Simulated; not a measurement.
## The antisite Si_C (site 1) in SiC (P6_3mc) at charge −2

How does the lattice of SiC (P6_3mc) respond to Si_C (site 1) at charge −2, and which states lie at the filling edge? The model is a cell of 108 host atoms with 1 C taken out and 1 Si put in.

Main program and level: unnamed code; plane-wave PAW DFT, r2SCAN; relaxation and single points of a defect supercell at fixed charge in a uniform background.

## 1. The structure

The cell holds 108 atoms: 55 Si and 53 C. Cell: a = 9.236 Å, b = 9.236 Å, c = 15.108 Å, α = 90.0°, β = 90.0°, γ = 120.0°. It derives from SiC (space group P6_3mc). Nearest the centre at fractional (0.556, 0.444, 0.542): Si59 at 0.00 Å, Si89 at 1.89 Å, Si53 at 1.89 Å, Si101 at 1.89 Å, Si51 at 1.89 Å, C23 at 3.08 Å, C47 at 3.08 Å, C11 at 3.08 Å. The cell carries charge −2.

Known beforehand: the electronic dielectric constant, (7.09, 7.09, 7.35), and the static one, (10.43, 10.43, 10.95), computed on the host (DFPT, PBEsol, on the r2SCAN cell), and a cell off the functional's own equilibrium shifts the ionic part.

The cell's shortest repeat is 9.2 Å.

The total moment is held at 2 μB.

## 2. Geometry, r2SCAN

Each atom starts 0.05 Å or so off its site in a random direction: a symmetric start keeps its symmetry, and would miss off-centre moves and Jahn–Teller distortions. Forces are taken at one point at (¼, ¼, ¼). The cell holds 2 electrons more than the neutral one, with a uniform background that keeps it neutral on the whole. The moment is locked at 2 μB to get this spin state; other moments, where tried, are runs of their own.

Input file qm2_M2.relax/input.yaml:

```yaml
crystal:
  lattice:
    - [9.23599493, 0.0, 0.0]
    - [-4.61799746, 7.99860624, 0.0]
    - [0.0, 0.0, 15.1078644]
  atoms:
    - { symbol: Si, position: [0.11111111, 0.22222222, 0.8329854] }
    - { symbol: Si, position: [0.22222222, 0.11111111, 0.3329854] }
    - { symbol: Si, position: [0.22222222, 0.11111111, 0.66650102] }
[... 1 atom line left out ...]
    - { symbol: Si, position: [0.0, 0.0, 0.49972248] }
[... 3 atom lines left out ...]
    - { symbol: C, position: [0.11111111, 0.22222222, 0.70799668] }
[... 1 atom line left out ...]
    - { symbol: C, position: [0.22222222, 0.11111111, 0.54152848] }
[... 2 atom lines left out ...]
    - { symbol: Si, position: [0.22222222, 0.44444444, 0.3329854] }
    - { symbol: Si, position: [0.22222222, 0.44444444, 0.66650102] }
[... 1 atom line left out ...]
    - { symbol: Si, position: [0.0, 0.33333333, 0.49972248] }
[... 5 atom lines left out ...]
    - { symbol: C, position: [0.22222222, 0.44444444, 0.54152848] }
[... 5 atom lines left out ...]
    - { symbol: Si, position: [0.0, 0.66666667, 0.49972248] }
[... 2 atom lines left out ...]
    - { symbol: C, position: [0.0, 0.66666667, 0.37436694] }
[... 4 atom lines left out ...]
    - { symbol: Si, position: [0.44444444, 0.22222222, 0.8329854] }
    - { symbol: Si, position: [0.55555556, 0.11111111, 0.3329854] }
    - { symbol: Si, position: [0.55555556, 0.11111111, 0.66650102] }
[... 1 atom line left out ...]
    - { symbol: Si, position: [0.33333333, 0.0, 0.49972248] }
[... 2 atom lines left out ...]
    - { symbol: C, position: [0.33333333, 0.0, 0.37436694] }
    - { symbol: C, position: [0.44444444, 0.22222222, 0.70799668] }
[... 1 atom line left out ...]
    - { symbol: C, position: [0.55555556, 0.11111111, 0.54152848] }
[... 1 atom line left out ...]
    - { symbol: Si, position: [0.44444444, 0.55555556, 0.8329854] }
    - { symbol: Si, position: [0.55555556, 0.44444444, 0.3329854] }
    - { symbol: Si, position: [0.55555556, 0.44444444, 0.66650102] }
[... 1 atom line left out ...]
    - { symbol: Si, position: [0.33333333, 0.33333333, 0.49972248] }
[... 2 atom lines left out ...]
    - { symbol: C, position: [0.33333333, 0.33333333, 0.37436694] }
    - { symbol: C, position: [0.44444444, 0.55555556, 0.70799668] }
[... 1 atom line left out ...]
    - { symbol: Si, position: [0.55555556, 0.44444444, 0.54152848] }
[... 2 atom lines left out ...]
    - { symbol: Si, position: [0.55555556, 0.77777778, 0.3329854] }
    - { symbol: Si, position: [0.55555556, 0.77777778, 0.66650102] }
[... 1 atom line left out ...]
    - { symbol: Si, position: [0.33333333, 0.66666667, 0.49972248] }
[... 2 atom lines left out ...]
    - { symbol: C, position: [0.33333333, 0.66666667, 0.37436694] }
[... 2 atom lines left out ...]
    - { symbol: C, position: [0.55555556, 0.77777778, 0.54152848] }
[... 5 atom lines left out ...]
    - { symbol: Si, position: [0.66666667, 0.0, 0.49972248] }
[... 3 atom lines left out ...]
    - { symbol: C, position: [0.77777778, 0.22222222, 0.70799668] }
[... 3 atom lines left out ...]
    - { symbol: Si, position: [0.77777778, 0.55555556, 0.8329854] }
    - { symbol: Si, position: [0.88888889, 0.44444444, 0.3329854] }
    - { symbol: Si, position: [0.88888889, 0.44444444, 0.66650102] }
[... 1 atom line left out ...]
    - { symbol: Si, position: [0.66666667, 0.33333333, 0.49972248] }
[... 2 atom lines left out ...]
    - { symbol: C, position: [0.66666667, 0.33333333, 0.37436694] }
    - { symbol: C, position: [0.77777778, 0.55555556, 0.70799668] }
[... 1 atom line left out ...]
    - { symbol: C, position: [0.88888889, 0.44444444, 0.54152848] }
[... 2 atom lines left out ...]
    - { symbol: Si, position: [0.88888889, 0.77777778, 0.3329854] }
    - { symbol: Si, position: [0.88888889, 0.77777778, 0.66650102] }
[... 1 atom line left out ...]
    - { symbol: Si, position: [0.66666667, 0.66666667, 0.49972248] }
[... 2 atom lines left out ...]
    - { symbol: C, position: [0.66666667, 0.66666667, 0.37436694] }
    - { symbol: C, position: [0.77777778, 0.88888889, 0.70799668] }
[... 1 atom line left out ...]
    - { symbol: C, position: [0.88888889, 0.77777778, 0.54152848] }
    - { symbol: C, position: [0.77777778, 0.88888889, 0.04152848] }
  host:
    repeats: [3, 3, 1]
    atoms:
      - { symbol: Si, position: [0.33333333, 0.66666667, 0.8329854] }
      - { symbol: Si, position: [0.66666667, 0.33333333, 0.3329854] }
      # ... 10 more atoms of the perfect host
total_charge: -2
basis:
  ecutwfc: 500
  xc_grid: 2
hamiltonian:
  xc: r2scan
  pseudopotentials: { kind: paw, paw: { folder: soft_1 } }
kpoints:
  mp_grid: { grid: [1, 1, 1], shift: [0.25, 0.25, 0.25] }
magnetization:
  spin_polarized: true
  initial_magnetization: 2
  spin_locking: { lock_magnetization: hard }
scf:
  occupations: { method: fixed }
  max_iter: 100
output:
  forces: true
  charged_corrections:
    epsilon: [7.09, 7.09, 7.35]
    static_epsilon: [10.43, 10.43, 10.95]
    defect_position: [0.555556, 0.444444, 0.541528]
relax:
  f_tol: 0.02
  max_steps: 80
  random_displacement: { amplitude: 0.05, seed: 5898 }
checkpoint:
  write: "../qm2_M2.relax.run"
  compress: false
  write_wavefunctions: true
  write_every: 100000
```

Command:

```sh
$ dft run input.yaml --threads 8 --pin off --max-ram 15073MiB --backend cpu --events-out ev --progress --plain --runs-dir out
```

Numbers of over 12 decimals in the logs are rounded to 6 here.

The log of the run:

```text
[... repeated set-up lines and file paths are left out, and long positions are rounded to six places ...]
Warning: This run holds its total moment fixed (magnetization.spin_locking.lock_magnetization: hard) and mixes its density by anderson or broyden (scf.mixing.algorithm, typed or taken by auto). [...]
Engine: dft, aarch64-unknown-linux-gnu
Pseudopotentials: kind: paw
Pseudopotential: Si, paw, valence charge 4, recommended cutoff 500 eV (meta_gga), soft_1/Si.paw
Pseudopotential: C, paw, valence charge 4, recommended cutoff 500 eV (meta_gga), soft_1/C.paw
Functional definition: r2SCAN
  parameter k0 = 0.174
  parameter k1 = 0.065
  parameter a1 = 4.9479
  exchange = r2scan_x(k0 = k0, k1 = k1, a1 = a1)
  correlation = r2scan_c
Crystal: 108 atoms, lattice volume = 1116.095 Å³
Basis set: ecut = 500 eV, 28399 PW (Γ), exchange–correlation on 144×144×240 points (8 copies of the dense FFT grid, shifted against one another)
Bands: 326, of which v1, the nominal top of the filled ones, is band 217 counted from 1 (216 counted from 0)
Symmetry: 1 space group operations
k-points: 1
Non-local potential: Si, projectors of the file, l = 0: 2, l = 1: 2, l = 2: 1
Non-local potential: C, projectors of the file, l = 0: 2, l = 1: 2, l = 2: 1
PAW form: soft (Blöchl's): semilocal exchange-correlation on the pseudo side does not see the compensation charge
PAW frozen core: Si, regenerated for the run's functional (the file was generated under x = pbe(κ = 0.804, μ = 0.219515), c = pbe(β = 0.066725))
PAW frozen core: C, regenerated for the run's functional (the file was generated under x = pbe(κ = 0.804, μ = 0.219515), c = pbe(β = 0.066725))
PAW one-centre angular grid: Si, 302 points (default); XC on 160 Gauss nodes
PAW one-centre angular grid: C, 302 points (default); XC on 219 of its mesh's 2255 points in the sphere
Initial density: superposition of atomic densities (chi_scale 0.1, normalization cell)
Starting moments: Σ|m| = 2 μB on 108 of 108 sites
Initial wavefunctions: pseudopotential atomic-orbital guess
Functional: x = r2scan, c = r2scan; τ floored in thin density (d = 2e-4 eV/Å³)
SCF iter   1: F=—  HF=-48553.959196 eV  |F-HF|=—  |Δ(HF+E_count)|=         —  Δρ=7.07e-2 (↑6.99e-2 ↓7.07e-2)  dr2=2.73e2  dr2_τ=7.26e0  dr2_m=3.38e-2  M=2.000 μB ∫|m|=2.001 μB  β_m=1.20  ethr=3.10e-3  ⟨swp⟩=5.0  Hψ=2234  notcnv=0  defer=212
preconditioner: auto → Resta (q_TF=auto, 2.331 Å⁻¹)  ε∞=3.9  [insulator: Δε(μ)=0.233 eV  Ē_g=13.689 eV  n_scr=244 (ndim 8)  ℏωp=23.2 eV  f_vac=0.000  ε∞_Penn≈3.9]
spin=Collinear: Resta preconditioning applied to the charge; magnetization (m = ρ↑ − ρ↓) channel mixes plain (no charge-response kernel on spin).
SCF iter   2: F=—  HF=-48501.356667 eV  |F-HF|=—  |Δ(HF+E_count)|=    5.26e1  Δρ=4.12e-2 (↑4.10e-2 ↓4.12e-2)  dr2=8.92e1  dr2_τ=3.67e-1  dr2_m=6.94e-3  M=2.000 μB ∫|m|=2.093 μB  β_m=1.20  ethr=3.10e-3  ⟨swp⟩=3.0  Hψ=1114  notcnv=0  defer=213  κ⁻¹=1.0e0(r=1)
SCF iter   3: F=—  HF=-48485.057181 eV  |F-HF|=—  |Δ(HF+E_count)|=    1.63e1  Δρ=1.57e-2 (↑1.57e-2 ↓1.57e-2)  dr2=8.29e0  dr2_τ=3.34e-2  dr2_m=3.80e-3  M=2.000 μB ∫|m|=2.206 μB  β_m=1.20  ethr=3.10e-3  ⟨swp⟩=3.0  Hψ=1001  notcnv=0  defer=213  κ⁻¹=6.2e-2(r=2)
SCF iter   4: F=—  HF=-48485.652514 eV  |F-HF|=—  |Δ(HF+E_count)|=   5.95e-1  Δρ=1.03e-2 (↑1.03e-2 ↓1.03e-2)  dr2=2.74e0  dr2_τ=1.44e-2  dr2_m=1.04e-3  M=2.000 μB ∫|m|=2.170 μB  β_m=1.20  ethr=1.91e-3  ⟨swp⟩=3.0  Hψ=927  notcnv=0  defer=214  κ⁻¹=9.6e-3(r=3)
SCF iter   5: F=—  HF=-48486.026124 eV  |F-HF|=—  |Δ(HF+E_count)|=   3.74e-1  Δρ=4.45e-3 (↑4.41e-3 ↓4.45e-3)  dr2=6.09e-1  dr2_τ=2.96e-3  dr2_m=4.51e-4  M=2.000 μB ∫|m|=2.144 μB  β_m=1.20  ethr=6.32e-4  ⟨swp⟩=2.0  Hψ=447  notcnv=0  defer=214  κ⁻¹=1.2e-3(r=4)
SCF iter   6: F=—  HF=-48486.122273 eV  |F-HF|=—  |Δ(HF+E_count)|=   9.61e-2  Δρ=8.02e-4 (↑7.70e-4 ↓8.02e-4)  dr2=6.12e-2  dr2_τ=1.47e-4  dr2_m=8.24e-4  M=2.000 μB ∫|m|=2.143 μB  β_m=1.20  ethr=1.40e-4  ⟨swp⟩=3.5  Hψ=832  notcnv=0  defer=214  κ⁻¹=5.2e-5(r=5)
SCF iter   7: F=—  HF=-48486.123678 eV  |F-HF|=—  |Δ(HF+E_count)|=   1.41e-3  Δρ=6.08e-4 (↑6.08e-4 ↓6.07e-4)  dr2=1.24e-2  dr2_τ=7.67e-5  dr2_m=2.64e-5  M=2.000 μB ∫|m|=2.136 μB  β_m=1.20  ethr=1.41e-5  ⟨swp⟩=3.5  Hψ=689  notcnv=0  defer=214  κ⁻¹=1.8e-5(r=6)
SCF iter   8: F=—  HF=-48486.125411 eV  |F-HF|=—  |Δ(HF+E_count)|=   1.73e-3  Δρ=2.22e-4 (↑2.22e-4 ↓2.22e-4)  dr2=2.58e-3  dr2_τ=8.75e-6  dr2_m=3.71e-5  M=2.000 μB ∫|m|=2.141 μB  β_m=1.20  ethr=2.87e-6  ⟨swp⟩=3.0  Hψ=779  notcnv=0  defer=214  κ⁻¹=3.3e-6(r=7)
SCF iter   9: F=—  HF=-48486.125315 eV  |F-HF|=—  |Δ(HF+E_count)|=   9.64e-5  Δρ=1.22e-4 (↑1.22e-4 ↓1.20e-4)  dr2=4.58e-4  dr2_τ=2.35e-6  dr2_m=1.30e-6  M=2.000 μB ∫|m|=2.139 μB  β_m=1.20  ethr=5.95e-7  ⟨swp⟩=3.0  Hψ=1087  notcnv=0  defer=214  κ⁻¹=1.4e-6(r=8)
SCF iter  10: F=—  HF=-48486.125490 eV  |F-HF|=—  |Δ(HF+E_count)|=   1.76e-4  Δρ=3.75e-5 (↑3.63e-5 ↓3.75e-5)  dr2=4.91e-5  dr2_τ=2.72e-7  dr2_m=1.22e-6  M=2.000 μB ∫|m|=2.137 μB  β_m=1.20  ethr=1.05e-7  ⟨swp⟩=3.0  Hψ=877  notcnv=0  defer=214  κ⁻¹=7.6e-7(r=8)
SCF iter  11: F=—  HF=-48486.125507 eV  |F-HF|=—  |Δ(HF+E_count)|=   1.65e-5  Δρ=1.53e-5 (↑1.52e-5 ↓1.53e-5)  dr2=1.01e-5  dr2_τ=4.16e-8  dr2_m=7.13e-8  M=2.000 μB ∫|m|=2.138 μB  β_m=1.20  ethr=2.30e-9  ⟨swp⟩=4.5  Hψ=1820  notcnv=0  κ⁻¹=2.0e-6(r=8)
SCF iter  12: F=-48486.125506 eV  HF=-48486.125506 eV  |F-HF|=3.34e-7  |Δ(HF+E_count)|=   4.17e-7  Δρ=7.32e-6 (↑7.22e-6 ↓7.32e-6)  dr2=2.04e-6  dr2_τ=1.02e-8  dr2_m=2.53e-8  M=2.000 μB ∫|m|=2.138 μB  ethr=2.30e-9  ⟨swp⟩=4.0  Hψ=1477  notcnv=0
SCF 1 converged in 12 iterations: F = -48486.125506 eV  dr2 = 2.04e-6
  greatest PAW one-centre occupation: 0.785 electrons in one spin orbital (limit 2), on the Si atom at site 58 (counted from 0), in its partial waves of l = 0
relax step   1: F+E_penalty+E_count = -48486.12550606 eV  Δ(F+E_penalty+E_count) = +0.000e0 eV  max|allowed force component| = 1.433e1 eV/Å  Δτ_max = 0.0000 Å  (12 SCF iters, dr2 threshold 1.00e-5 eV, accepted)
[... the SCF cycles and remarks between the steps are left out from here to the last step ...]
relax step   2: F+E_penalty+E_count = -48492.97452233 eV  Δ(F+E_penalty+E_count) = -6.849e0 eV  max|allowed force component| = 3.682e0 eV/Å  Δτ_max = 0.1948 Å  (9 SCF iters, dr2 threshold 1.00e-4 eV, accepted)
relax step   3: F+E_penalty+E_count = -48494.68406735 eV  Δ(F+E_penalty+E_count) = -1.710e0 eV  max|allowed force component| = 8.016e-1 eV/Å  Δτ_max = 0.1644 Å  (8 SCF iters, dr2 threshold 1.00e-4 eV, accepted)
[...]
SCF iter   7: F=—  HF=-48494.747097 eV  |F-HF|=—  |Δ(HF+E_count)|=   1.58e-5  Δρ=2.89e-5 (↑2.89e-5 ↓2.85e-5)  dr2=2.21e-5  dr2_τ=1.64e-7  dr2_m=1.08e-7  M=2.000 μB ∫|m|=2.099 μB  β_m=1.20  ethr=2.74e-8  ⟨swp⟩=2.5  Hψ=685  notcnv=0  defer=208  κ⁻¹=6.9e-5(r=6)
SCF iter   8: F=—  HF=-48494.746668 eV  |F-HF|=—  |Δ(HF+E_count)|=   4.28e-4  Δρ=1.43e-5 (↑1.43e-5 ↓1.43e-5)  dr2=1.29e-5  dr2_τ=3.98e-8  dr2_m=8.62e-8  M=2.000 μB ∫|m|=2.099 μB  β_m=1.20  ethr=5.09e-9  ⟨swp⟩=2.5  Hψ=927  notcnv=0  defer=208  κ⁻¹=1.7e-6(r=7)
SCF iter   9: F=—  HF=-48494.746673 eV  |F-HF|=—  |Δ(HF+E_count)|=   4.41e-6  Δρ=7.65e-6 (↑7.65e-6 ↓7.40e-6)  dr2=3.58e-6  dr2_τ=9.98e-9  dr2_m=2.83e-8  M=2.000 μB ∫|m|=2.099 μB  β_m=1.20  ethr=2.98e-9  ⟨swp⟩=2.0  Hψ=662  notcnv=0  defer=208  κ⁻¹=5.2e-7(r=8)
SCF iter  10: F=—  HF=-48494.746674 eV  |F-HF|=—  |Δ(HF+E_count)|=   1.49e-6  Δρ=3.00e-6 (↑3.00e-6 ↓2.94e-6)  dr2=3.93e-7  dr2_τ=1.70e-9  dr2_m=1.01e-8  M=2.000 μB ∫|m|=2.099 μB  β_m=1.20  ethr=8.26e-10  ⟨swp⟩=2.5  Hψ=798  notcnv=0  defer=208  κ⁻¹=5.5e-7(r=8)
SCF iter  11: F=—  HF=-48494.746674 eV  |F-HF|=—  |Δ(HF+E_count)|=   1.31e-7  Δρ=8.86e-7 (↑8.86e-7 ↓8.24e-7)  dr2=5.85e-8  dr2_τ=1.40e-10  dr2_m=1.21e-9  M=2.000 μB ∫|m|=2.099 μB  β_m=1.20  ethr=2.30e-11  ⟨swp⟩=4.0  Hψ=1856  notcnv=0  κ⁻¹=4.3e-7(r=8)
SCF iter  12: F=-48494.746674 eV  HF=-48494.746674 eV  |F-HF|=4.80e-10  |Δ(HF+E_count)|=   9.90e-9  Δρ=4.07e-7 (↑4.07e-7 ↓4.01e-7)  dr2=8.25e-9  dr2_τ=3.37e-11  dr2_m=1.99e-10  M=2.000 μB ∫|m|=2.099 μB  ethr=1.35e-11  ⟨swp⟩=3.0  Hψ=1421  notcnv=0
SCF 6 converged in 12 iterations: F = -48494.746674 eV  dr2 = 8.25e-9
relax step   6: F+E_penalty+E_count = -48494.74667424 eV  Δ(F+E_penalty+E_count) = -3.351e-3 eV  max|allowed force component| = 8.332e-3 eV/Å  Δτ_max = 0.0079 Å  (12 SCF iters, accepted)
NSCF: frozen V_eff on 1 k-points
the band table was solved once a step of the walk had ended and its energy, with any forces and stress, was formed, with the checks that follow a solve (3448 applications of the Hamiltonian). They found nothing against the state; [...]
iter 1 solved again at ethr=1.86e-12 eV; its pass at ethr=3.10e-3 eV (dr2=8.08e-9 eV) is discarded
SCF iter   1: F=—  HF=-48494.746674 eV  |F-HF|=—  |Δ(HF+E_count)|=         —  Δρ=4.07e-7 (↑4.07e-7 ↓4.01e-7)  dr2=8.16e-9  dr2_τ=3.37e-11  dr2_m=1.97e-10  M=2.000 μB ∫|m|=2.099 μB  β_m=1.20  ethr=1.86e-12  ⟨swp⟩=2.0  Hψ=2227  notcnv=0
SCF iter   2: F=-48494.746674 eV  HF=-48494.746674 eV  |F-HF|=3.03e-9  |Δ(HF+E_count)|=  9.46e-10  Δρ=2.86e-7 (↑2.86e-7 ↓2.84e-7)  dr2=2.98e-9  dr2_τ=1.39e-11  dr2_m=1.63e-11  M=2.000 μB ∫|m|=2.099 μB  ethr=1.86e-12  ⟨swp⟩=2.0  Hψ=1094  notcnv=0
SCF 7 converged in 2 iterations: F = -48494.746674 eV  dr2 = 2.98e-9
NSCF: frozen V_eff on 1 k-points
the band table was solved once a step of the walk had ended and its energy, with any forces and stress, was formed, with the checks that follow a solve (2109 applications of the Hamiltonian). They found nothing against the state; [...]
SCF converged after 2 iterations
Stability not checked: this state was not tested for a lower state beside it, because the mixer in use, unlike msr1, does not test its closes by its own steps (another_mixer; see scf.mixing.algorithm and scf.lower_state_search)
Magnetization: 2.0000 μB (218.0000 up, 216.0000 down)
Absolute magnetization: 2.1035 μB (∫|ρ↑−ρ↓|, with the PAW one-centre terms)
Spin contamination: 0.0018 ħ² per cell (⟨S²⟩ above its minimum at these occupations)
Per-site moments (μB) at R_I (Å): [(0.00287311, 0.775936), (0.00332241, 0.771236), (0.00594023, 0.776164), [... 105 left out ...]
Free energy (F): -48494.746674 eV
Harris-Foulkes:  -48494.746674 eV  (|F-HF|=3.03e-9)
Internal energy: -48494.746674 eV  (E = F + TS)
E sigma→0 (E₀):  -48494.746674 eV
Fermi energy:    12.190535 (↑ 12.190535, ↓ 9.712957) eV
--- Per-component energies (eV) ---
  E_band       = 1416.050427
  E_kinetic    = 7224.538096
  E_local      = -5086.457432  (includes V_loc(G=0)·N_el)
  E_nonlocal   = 2395.552708
  E_hartree    = 1740.835636
  E_xc         = -5515.625907
  E_vxc        = -6394.183220  (∫ρ·V_xc dr)
  E_paw        = -33895.245296  (= ΣΔE_a)
  E_vpaw       = -502.383432  (= ΣTr[D̂ρ^β])
  E_aug_tail   = 0.000814  (compensation charges beyond the density's cutoff)
  E_vtau       = 297.311163  (kinetic-family band-sum trace: ∫τ·v_τ [+ j·A + Jᵃ·Aᵃ] dr)
  E_ewald      = -15352.828456
  E_core_change = -5.516836  (= ΣΔE_core)
  E_smearing   = -0.000000  (= −TS)
  E_closure    = -0.000000  (closes the sum)
  E_deformation_potential = -36.393836  (in the stress; not in F)
  Σ components = -48494.746674   (vs F -48494.746674, Δ=0.00e0)
--- Forces (eV/Å), atoms counted from 1 ---
  atom   1  Si    -0.00040150    -0.00241230    -0.00182904
  atom   2  Si    -0.00018436     0.00342008    -0.00191370
  [... 8 atoms left out ...]
  atom  11  C     -0.00088842     0.00244576    -0.00323891
  [... 11 atoms left out ...]
  atom  23  C      0.00014850    -0.00092359    -0.00217750
  [... 23 atoms left out ...]
  atom  47  C      0.00144282    -0.00058245    -0.00191415
  [... 3 atoms left out ...]
  atom  51  Si    -0.00108797     0.00159336    -0.00838324
  [... 1 atom left out ...]
  atom  53  Si    -0.00765050     0.00168840    -0.00155300
  [... 5 atoms left out ...]
  atom  59  Si     0.00833973    -0.00022951     0.00657310
  [... 11 atoms left out ...]
  atom  71  C      0.00135185    -0.00217383    -0.00108802
  [... 17 atoms left out ...]
  atom  89  Si    -0.00214322     0.00023420    -0.00061370
  [... 11 atoms left out ...]
  atom 101  Si    -0.00489065    -0.00285203    -0.00552870
  [... 5 atoms left out ...]
  atom 107  C     -0.00031214     0.00465357    -0.00082858
  [... 1 atom left out ...]
  max |Σ_I F_I| component: 5.10e-2 eV/Å
--- Charged-cell corrections in eV (Makov–Payne, q = -2.000 e, ε = [10.430, 10.430, 10.950]) ---
  F (periodic)     = -48494.746674  (uncorrected; the corrections below are reported, never added to it)
  E_corr1          = +0.666091  (monopole, q²α_M/2ε̄L, of the cell on which ε is isotropic)
  F Makov-Payne    = -48494.080583  (F + E_corr1; no measured alignment; for a localised charge, not one spread in a band: unchecked)
  no potential alignment in this run, which stands beside a crystal: run the host's input off dft write-host-input, and read the two finished runs by dft place-levels (neither reads a slab, a wire or a sheet, whose cell leaves a vacuum)
--- Band table (eV) ---
  k-point 0 ↑: bands = ["-6.4443", "-6.1681", "-5.9744", "-5.9295", [... 318 left out ...] "18.1814", "18.1962", "18.2296", "18.2398"]
  k-point 0 ↓: bands = ["-6.4121", "-6.1366", "-5.9441", "-5.8974", [... 318 left out ...] "18.2167", "18.2396", "18.2694", "18.2820"]
--- Relaxed structure (6 steps of the walk, 5 accepted, 0 SCFs on fresh bases) ---
  F+E_penalty+E_count = -48494.74667424 eV   max|allowed force component| = 8.332e-3 eV/Å
  atoms:
    - { symbol: Si, position: [0.112999, 0.220507, 0.833125] }
    - { symbol: Si, position: [0.219723, 0.110655, 0.330563] }
    [... 8 atoms left out ...]
    - { symbol: C, position: [0.216907, 0.105761, 0.541948] }
    [... 11 atoms left out ...]
    - { symbol: C, position: [0.216806, 0.444804, 0.541957] }
    [... 23 atoms left out ...]
    - { symbol: C, position: [0.554162, 0.105648, 0.541985] }
    [... 3 atoms left out ...]
    - { symbol: Si, position: [0.556244, 0.443876, 0.685740] }
    [... 1 atom left out ...]
    - { symbol: Si, position: [0.304302, 0.319385, 0.493694] }
    [... 5 atoms left out ...]
    - { symbol: Si, position: [0.554645, 0.444982, 0.543610] }
    [... 11 atoms left out ...]
    - { symbol: C, position: [0.554564, 0.782665, 0.542006] }
    [... 17 atoms left out ...]
    - { symbol: Si, position: [0.679520, 0.319941, 0.493799] }
    [... 11 atoms left out ...]
    - { symbol: Si, position: [0.680269, 0.695489, 0.493714] }
    [... 5 atoms left out ...]
    - { symbol: C, position: [0.893753, 0.782564, 0.541913] }
    [... 1 atom left out ...]
```

The job ended after 4.4 min (8 threads of Arm Neoverse V1, shared host; peak memory 5.4 GiB; 34 min of CPU time).

(Part 1 of 2 ends here.)

[Logs are printed without paths, hosts, clocks, repeated set-up lines and the standing remarks that a program may print on its own settings, such as how far it seeks lower states.]

[Hosts, paths, dates, database ids (printed as entryN), source tags and the programs' standing remarks are cut or masked in the printed files.]

[A defect's name tells the site on which it was built; relaxed atoms can leave that site.]

[For some hosts the program warned that the k-mesh of the response run may be too coarse for force constants and the static dielectric constant; such warnings are not shown here.]
